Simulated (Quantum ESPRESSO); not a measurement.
# Bands by layer and vacuum level of bilayer T-MgI2, part 3 of 8

How far below the vacuum do the levels of bilayer T-MgI2 lie, and where along the normal do they sit?

Quantum ESPRESSO 7.5; DFT, PBEsol, plane waves, ultrasoft GBRV pseudopotentials, scalar-relativistic (the session's first sound run).

So far, gap on the k-mesh (eV): step 2 (the crystal that the slab is cut from: self-consistent run) 3.43.

The database entry behind the starting cell has ideal inner coordinates that were not refined, so it need not match the best structure at ambient conditions.

## Step 4: Projected DOS and spectra

projwfc.x splits the states by atom and shell, which the spectra need, since each shell has its own cross section.

Input file projwfc.in:

```
&projwfc
  prefix = 'pes'
  outdir = './tmp'
  filpdos = 'pes'
  ngauss = 0
  degauss = 0.00735
  DeltaE = 0.05
  Emin = -25.02
  Emax = 16.98
/
```

Launch:

```bash
OMP_NUM_THREADS=1 mpirun -n 4 projwfc.x -nk 4 -in projwfc.in > projwfc.out
```

The program printed:

```text
[banner, memory and clock lines left out]
Program PROJWFC v.7.5 starts

          URL

     ./tmp/pes.save/

     IMPORTANT: XC functional enforced from input :
     Exchange-correlation= PBESOL
                           (   1   4  10   8   0   0   0)
     Any further DFT definition will be discarded
     Please, verify this is what you really want

     G-vector sticks info

     Check: negative core charge=   -0.000003

     Gaussian broadening (read from input): ngauss,degauss=   0    0.007350

     Calling projwave ....

  Problem Sizes
  natomwfc =           13
  nbnd     =           24
  nkstot   =          100
  npwx     =         2982
  nkb      =           55

     Atomic states used for projection
     (read from pseudopotential files):

     state #   1: atom   1 (I  ), wfc  1 (l=0 m= 1)
     state #   2: atom   1 (I  ), wfc  2 (l=1 m= 1)
     state #   3: atom   1 (I  ), wfc  2 (l=1 m= 2)
     state #   4: atom   1 (I  ), wfc  2 (l=1 m= 3)
     state #   5: atom   2 (I  ), wfc  1 (l=0 m= 1)
     state #   6: atom   2 (I  ), wfc  2 (l=1 m= 1)
     state #   7: atom   2 (I  ), wfc  2 (l=1 m= 2)
     state #   8: atom   2 (I  ), wfc  2 (l=1 m= 3)
     state #   9: atom   3 (Mg ), wfc  1 (l=0 m= 1)
     state #  10: atom   3 (Mg ), wfc  2 (l=1 m= 1)
     state #  11: atom   3 (Mg ), wfc  2 (l=1 m= 2)
     state #  12: atom   3 (Mg ), wfc  2 (l=1 m= 3)
     state #  13: atom   3 (Mg ), wfc  3 (l=0 m= 1)

 k =   0.0000000000  0.0000000000  0.0000000000
==== e(   1) =   -71.73900 eV ====
     psi = 0.998*[#   9]+0.001*[#   2]+0.001*[#   6]
    |psi|^2 = 1.000
==== e(   2) =   -38.69193 eV ====
     psi = 0.500*[#  11]+0.500*[#  12]
    |psi|^2 = 1.000
==== e(   3) =   -38.69193 eV ====
     psi = 0.500*[#  11]+0.500*[#  12]
    |psi|^2 = 1.000
==== e(   4) =   -38.68855 eV ====
     psi = 1.000*[#  10]
    |psi|^2 = 1.000
==== e(   5) =    -8.88228 eV ====
     psi = 0.394*[#   1]+0.394*[#   5]+0.211*[#  13]
    |psi|^2 = 1.000
==== e(   6) =    -8.20174 eV ====
     psi = 0.498*[#   1]+0.498*[#   5]
    |psi|^2 = 0.997
==== e(   7) =    -0.43055 eV ====
     psi = 0.409*[#   2]+0.409*[#   6]+0.134*[#  13]+0.021*[#   1]+0.021*[#   5]
          +0.002*[#   9]
    |psi|^2 = 0.996
==== e(   8) =     2.82476 eV ====
     psi = 0.247*[#   3]+0.247*[#   4]+0.247*[#   7]+0.247*[#   8]
    |psi|^2 = 0.987
==== e(   9) =     2.82476 eV ====
     psi = 0.247*[#   3]+0.247*[#   4]+0.247*[#   7]+0.247*[#   8]
    |psi|^2 = 0.987
==== e(  10) =     3.17300 eV ====
     psi = 0.494*[#   2]+0.494*[#   6]+0.001*[#   1]+0.001*[#   5]
    |psi|^2 = 0.990
==== e(  11) =     3.19414 eV ====
     psi = 0.245*[#   3]+0.245*[#   4]+0.245*[#   7]+0.245*[#   8]
    |psi|^2 = 0.981
==== e(  12) =     3.19414 eV ====
     psi = 0.245*[#   3]+0.245*[#   4]+0.245*[#   7]+0.245*[#   8]
    |psi|^2 = 0.981
==== e(  13) =     6.70712 eV ====
     psi = 0.632*[#  13]+0.082*[#   2]+0.082*[#   6]+0.082*[#   1]+0.082*[#   5]

    |psi|^2 = 0.960
==== e(  14) =     7.92631 eV ====
     psi = 0.002*[#   2]+0.002*[#   6]+0.001*[#   1]+0.001*[#   5]
    |psi|^2 = 0.005
==== e(  15) =     9.96417 eV ====
     psi = 0.004*[#   3]+0.004*[#   4]+0.004*[#   7]+0.004*[#   8]
    |psi|^2 = 0.016
==== e(  16) =     9.96417 eV ====
     psi = 0.004*[#   3]+0.004*[#   4]+0.004*[#   7]+0.004*[#   8]
    |psi|^2 = 0.016
[...]
psi = 0.001*[#   2]+0.001*[#   6]
[...]
psi = 0.002*[#   3]+0.002*[#   4]+0.002*[#   7]+0.002*[#   8]
[...]
psi = 0.002*[#   3]+0.002*[#   4]+0.002*[#   7]+0.002*[#   8]
[...]
psi = 0.018*[#  13]+0.006*[#   2]+0.006*[#   6]+0.002*[#   1]+0.002*[#   5]

[...]
psi = 0.002*[#   2]+0.002*[#   6]
[...]
k =   0.0000000000  0.0000000000  0.1002906977
[...]
psi = 0.997*[#   9]+0.001*[#   2]+0.001*[#   6]
[...]
psi = 0.500*[#  11]+0.500*[#  12]
[...]
psi = 0.500*[#  11]+0.500*[#  12]
[...]
psi = 1.000*[#  10]
[...]
psi = 0.396*[#   1]+0.396*[#   5]+0.205*[#  13]+0.001*[#   2]+0.001*[#   6]

[...]
psi = 0.495*[#   1]+0.495*[#   5]+0.004*[#  13]+0.002*[#   2]+0.002*[#   6]

[...]
psi = 0.402*[#   2]+0.402*[#   6]+0.138*[#  13]+0.026*[#   1]+0.026*[#   5]
          +0.002*[#   9]
[...]
psi = 0.476*[#   2]+0.476*[#   6]+0.023*[#  13]+0.008*[#   1]+0.008*[#   5]

[...]
psi = 0.247*[#   3]+0.247*[#   4]+0.247*[#   7]+0.247*[#   8]
[...]
psi = 0.247*[#   3]+0.247*[#   4]+0.247*[#   7]+0.247*[#   8]
[...]
psi = 0.245*[#   3]+0.245*[#   4]+0.245*[#   7]+0.245*[#   8]
[...]
psi = 0.245*[#   3]+0.245*[#   4]+0.245*[#   7]+0.245*[#   8]
[...]
psi = 0.593*[#  13]+0.100*[#   2]+0.100*[#   6]+0.070*[#   1]+0.070*[#   5]

[...]
psi = 0.009*[#  13]+0.003*[#   2]+0.003*[#   6]+0.002*[#   1]+0.002*[#   5]

[...]
psi = 0.004*[#   3]+0.004*[#   4]+0.004*[#   7]+0.004*[#   8]
[...]
psi = 0.004*[#   3]+0.004*[#   4]+0.004*[#   7]+0.004*[#   8]
[...]
psi = 0.005*[#   2]+0.005*[#   6]+0.003*[#  13]
[...]
psi = 0.017*[#  13]+0.007*[#   2]+0.007*[#   6]+0.002*[#   1]+0.002*[#   5]

[...]
psi = 0.002*[#  13]
[...]
psi = 0.003*[#  13]+0.002*[#   2]+0.002*[#   6]
[...]
k =   0.0000000000  0.0000000000  0.2005813953
[...]
psi = 0.997*[#   9]+0.001*[#   2]+0.001*[#   6]
[...]
psi = 0.500*[#  11]+0.500*[#  12]
[...]
psi = 0.500*[#  11]+0.500*[#  12]
[...]
psi = 1.000*[#  10]
[...]
psi = 0.399*[#   1]+0.399*[#   5]+0.194*[#  13]+0.004*[#   2]+0.004*[#   6]

[...]
psi = 0.490*[#   1]+0.490*[#   5]+0.010*[#  13]+0.003*[#   2]+0.003*[#   6]

[...]
psi = 0.380*[#   2]+0.380*[#   6]+0.156*[#  13]+0.038*[#   1]+0.038*[#   5]
          +0.002*[#   9]
[...]
psi = 0.468*[#   2]+0.468*[#   6]+0.032*[#  13]+0.012*[#   1]+0.012*[#   5]

[...]
psi = 0.531*[#  13]+0.108*[#   2]+0.108*[#   6]+0.053*[#   1]+0.053*[#   5]

[...]
psi = 0.032*[#  13]+0.007*[#   2]+0.007*[#   6]+0.004*[#   1]+0.004*[#   5]

[...]
psi = 0.003*[#  13]
[...]
+0.078*[#   6]+0.005*[#   1]+0.005*[#   5]
[...]
+0.084*[#   8]
[...]
+0.030*[#   2]+0.030*[#   6]+0.017*[#   1]+0.017*[#   5]+0.001*[#   9]

[...]
+0.004*[#   8]
[...]
+0.104*[#   2]+0.104*[#   6]+0.025*[#   1]+0.025*[#   5]+0.001*[#   9]

[...]
+0.117*[#   6]+0.004*[#   1]+0.004*[#   5]
[...]
+0.050*[#   6]+0.003*[#   1]+0.003*[#   5]
[...]
+0.046*[#   8]+0.001*[#   1]+0.001*[#   5]
[...]
+0.075*[#   6]+0.003*[#   1]+0.003*[#   5]
[...]
+0.049*[#   8]+0.002*[#   1]+0.002*[#   5]
[...]
+0.032*[#   8]+0.001*[#   1]+0.001*[#   5]
[...]
+0.102*[#   6]+0.002*[#   1]+0.002*[#   5]
[...]
+0.009*[#   2]+0.009*[#   6]+0.008*[#   1]+0.008*[#   5]+0.001*[#   9]

[...]
psi = 0.007*[#   2]+0.007*[#   6]+0.007*[#  13]
[...]
psi = 0.006*[#  13]+0.002*[#   2]+0.002*[#   6]
[...]
psi = 0.487*[#   1]+0.487*[#   5]+0.024*[#  13]
[...]
+0.053*[#   2]+0.053*[#   6]+0.003*[#   1]+0.003*[#   5]+0.001*[#   9]

[...]
+0.009*[#   1]+0.009*[#   5]+0.004*[#   2]+0.004*[#   6]+0.001*[#   9]

[...]
+0.002*[#   3]+0.002*[#   4]+0.002*[#   7]+0.002*[#   8]+0.001*[#   9]

[...]
psi = 0.004*[#  13]+0.004*[#   2]+0.004*[#   6]
[...]
psi = 0.001*[#  13]+0.001*[#   2]+0.001*[#   6]
[...]
k =   0.0833333333  0.1443375673  0.2005813953
[...]
+0.001*[#   3]+0.001*[#   4]+0.001*[#   7]+0.001*[#   8]
[...]
+0.008*[#   3]+0.008*[#   4]+0.008*[#   7]+0.008*[#   8]+0.001*[#   9]

[...]
+0.087*[#   8]+0.037*[#  13]+0.013*[#   1]+0.013*[#   5]
[...]
+0.038*[#   6]+0.005*[#  13]+0.002*[#   1]+0.002*[#   5]
[...]
+0.023*[#   3]+0.023*[#   4]+0.023*[#   7]+0.023*[#   8]
[...]
+0.002*[#   4]+0.002*[#   5]+0.002*[#   7]+0.002*[#   8]
[...]
[... cut ...]
986
[...]
+0.006*[#   2]+0.006*[#   6]+0.002*[#   9]+0.001*[#   1]+0.001*[#   5]

[...]
k =   0.2500000000  0.5292377467  0.2005813953
[...]
+0.039*[#   2]+0.039*[#   6]+0.003*[#   1]+0.003*[#   5]
[...]
+0.130*[#   6]+0.044*[#  13]
[...]
+0.046*[#   6]+0.005*[#  13]
[...]
+0.087*[#   8]+0.002*[#  13]
[...]
+0.006*[#   2]+0.006*[#   6]+0.002*[#   9]+0.002*[#   1]+0.002*[#   5]

[...]
+0.004*[#   6]+0.002*[#  13]
[...]
+0.005*[#   7]+0.005*[#   8]
[...]
k =   0.2500000000  0.5292377467 -0.3008720930
[...]
psi = 0.497*[#   1]+0.497*[#   5]+0.002*[#  13]
[...]
+0.047*[#   2]+0.047*[#   6]+0.003*[#   1]+0.003*[#   5]
[...]
+0.110*[#   6]+0.062*[#  13]
[...]
+0.094*[#   8]+0.002*[#  13]+0.001*[#   1]+0.001*[#   5]
[...]
+0.006*[#   2]+0.006*[#   6]+0.002*[#   1]+0.002*[#   5]+0.002*[#   9]

[...]
+0.003*[#   8]+0.003*[#  13]
[...]
+0.004*[#   2]+0.004*[#   6]
[...]
psi = 0.002*[#   2]+0.002*[#   6]+0.001*[#  13]
[...]
k =   0.3333333333  0.5773502691  0.0000000000
[...]
+0.001*[#   4]+0.001*[#   7]+0.001*[#   8]
[...]
+0.001*[#   4]+0.001*[#   7]+0.001*[#   8]
[...]
+0.062*[#   6]+0.003*[#   1]+0.003*[#   5]
[...]
+0.062*[#   6]+0.003*[#   1]+0.003*[#   5]
[...]
k =   0.3333333333  0.5773502691  0.1002906977
[...]
psi = 0.999*[#  10]
[...]
+0.109*[#   6]+0.002*[#   1]+0.002*[#   5]
[...]
+0.109*[#   6]+0.002*[#   1]+0.002*[#   5]
[...]
psi = 0.008*[#   3]+0.008*[#   4]+0.008*[#   7]+0.008*[#   8]
[...]
psi = 0.002*[#  13]
[...]
psi = 0.001*[#   2]+0.001*[#   6]
[...]
psi = 0.001*[#   2]+0.001*[#   6]
[...]
k =   0.3333333333  0.5773502691  0.2005813953
[...]
psi = 0.997*[#   9]
[...]
psi = 0.500*[#  11]+0.500*[#  12]
[...]
psi = 0.500*[#  11]+0.500*[#  12]
[...]
psi = 0.999*[#  10]
[...]
psi = 0.497*[#   1]+0.497*[#   5]+0.001*[#   2]+0.001*[#   6]
[...]
psi = 0.497*[#   1]+0.497*[#   5]+0.001*[#   2]+0.001*[#   6]
[...]
+0.144*[#   6]+0.001*[#   1]+0.001*[#   5]
[...]
+0.144*[#   6]+0.001*[#   1]+0.001*[#   5]
[...]
+0.003*[#   8]
[...]
psi = 0.005*[#  13]
[...]
k =   0.3333333333  0.5773502691 -0.3008720930
[...]
psi = 0.997*[#   9]
[...]
psi = 0.500*[#  11]+0.500*[#  12]
[...]
psi = 0.500*[#  11]+0.500*[#  12]
[...]
psi = 0.999*[#  10]
[...]
psi = 0.498*[#   1]+0.498*[#   5]+0.001*[#   2]+0.001*[#   6]
[...]
psi = 0.498*[#   1]+0.498*[#   5]+0.001*[#   2]+0.001*[#   6]
[...]
+0.153*[#   6]
[...]
+0.153*[#   6]
[...]
psi = 0.243*[#   3]+0.243*[#   4]+0.243*[#   7]+0.243*[#   8]
[...]
psi = 0.336*[#   2]+0.336*[#   6]+0.080*[#   3]+0.080*[#   4]+0.080*[#   7]
          +0.080*[#   8]
[...]
psi = 0.336*[#   2]+0.336*[#   6]+0.080*[#   3]+0.080*[#   4]+0.080*[#   7]
          +0.080*[#   8]
[...]
psi = 0.635*[#  13]+0.075*[#   3]+0.075*[#   4]+0.075*[#   7]+0.075*[#   8]
          +0.002*[#   9]
[...]
psi = 0.006*[#   2]+0.006*[#   6]+0.003*[#   3]+0.003*[#   4]+0.003*[#   7]
          +0.003*[#   8]
[...]
psi = 0.006*[#   2]+0.006*[#   6]+0.003*[#   3]+0.003*[#   4]+0.003*[#   7]
          +0.003*[#   8]
[...]
psi = 0.002*[#   3]+0.002*[#   4]+0.002*[#   7]+0.002*[#   8]
[...]
psi = 0.004*[#   3]+0.004*[#   4]+0.004*[#   7]+0.004*[#   8]
[...]
psi = 0.027*[#  13]+0.003*[#   3]+0.003*[#   4]+0.003*[#   7]+0.003*[#   8]

[...]
|psi|^2 = 0.002
==== e(  24) =    16.95246 eV ====

    |psi|^2 = 0.002

 k =   0.0000000000  0.0962250449 -0.1002906977
==== e(   1) =   -71.73900 eV ====
     psi = 0.997*[#   9]+0.001*[#   2]+0.001*[#   6]
    |psi|^2 = 1.000
==== e(   2) =   -38.69200 eV ====
     psi = 0.500*[#  11]+0.500*[#  12]
    |psi|^2 = 1.000
==== e(   3) =   -38.69195 eV ====
     psi = 0.500*[#  11]+0.500*[#  12]
    |psi|^2 = 1.000
==== e(   4) =   -38.68854 eV ====
     psi = 1.000*[#  10]
    |psi|^2 = 1.000
==== e(   5) =    -8.81273 eV ====
     psi = 0.400*[#   1]+0.400*[#   5]+0.195*[#  13]+0.001*[#   2]+0.001*[#   6]

    |psi|^2 = 1.000
==== e(   6) =    -8.22611 eV ====
     psi = 0.494*[#   1]+0.494*[#   5]+0.004*[#  13]+0.002*[#   2]+0.002*[#   6]

    |psi|^2 = 0.997
==== e(   7) =    -0.22576 eV ====
     psi = 0.400*[#   2]+0.400*[
```

Run time: 1.4 s. Hardware: 4 MPI ranks of Arm Neoverse V1, shared host; 5.3 s of CPU time.

Numbers from this step:

```
zero of energy                                 : valence-band maximum
gap from the DOS mesh                          : 3.406 eV
share of occupied states in no projected shell : 0.0149 of the occupied states in the window
```

Maxima picked by a test of local sharpness, so broad peaks and shoulders can be missing; peaks within 0.45 eV of a curve's cut are left out. Valence peaks, by row:

| photon energy (eV) | binding energy (eV) | height (% of the maximum within 13 eV) | main shell | its share (%) |
| --- | --- | --- | --- | --- |
| 21.2 | 2.864 | 46.74 | I 5p | 99.21 |
| 21.2 | 0.7141 | 100 | I 5p | 99.95 |
| 100 | 11.36 | 100 | I 5s | 97.55 |
| 100 | 3.114 | 33.98 | I 5p | 52.54 |
| 100 | 0.7141 | 43.87 | I 5p | 92.98 |
| 1254 | 11.36 | 56.17 | I 5s | 98.45 |
| 1254 | 2.914 | 49.76 | I 5p | 92.32 |
| 1254 | 0.7141 | 100 | I 5p | 99.32 |
| 1487 | 11.36 | 56.65 | I 5s | 98.53 |
| 1487 | 2.914 | 49.63 | I 5p | 92.58 |
| 1487 | 0.7141 | 100 | I 5p | 99.33 |
| 9252 | 11.36 | 100 | I 5s | 99.44 |
| 9252 | 2.914 | 43.53 | I 5p | 89.71 |
| 9252 | 0.7141 | 85.39 | I 5p | 98.87 |

Recipe: projected DOS times atomic cross section and asymmetry factor (linear light, 0° from the polarisation), occupied states only, a Lorentzian width of 0.2 eV growing by 0.08 eV per eV of binding energy, and a resolution of 0.6 eV. Curves are cut 10 eV under the photon energy, above any shell that the free atom's threshold puts out of reach, or at the lower edge of the window: 10.2 eV at 21.2 eV, 13.8 eV at 100 eV, 13.8 eV at 1253.6 eV, 13.8 eV at 1486.7 eV and 13.8 eV at 9251.7 eV. Matrix elements of the solid and inelastic losses aren't modelled, nor non-dipole terms, which matter above 3 keV.

Share of each shell in the spectrum's area (%), by photon energy:

| shell | 21.2 eV | 100 eV | 1253.6 eV | 1486.7 eV | 9251.7 eV |
| --- | --- | --- | --- | --- | --- |
| I 5s | 0.0 | 61.9 | 32.0 | 32.3 | 50.1 |
| I 5p | 99.7 | 30.1 | 66.8 | 66.7 | 49.4 |
| Mg 3s | 0.3 | 6.8 | 1.1 | 1.0 | 0.4 |

[end of part 3 of 8]

[Logs are printed without paths, hosts, clocks, repeated set-up lines and the standing remarks that a program may print on its own settings, such as how far it seeks lower states.]

[Hosts, paths, dates, database ids (printed as entryN), source tags and the programs' standing remarks are cut or masked in the printed files.]

[Maps of the electrostatic potential energy from the unnamed code leave out the sawtooth potential of an applied field or a dipole correction, so their vacuum need not be flat; work functions include it.]
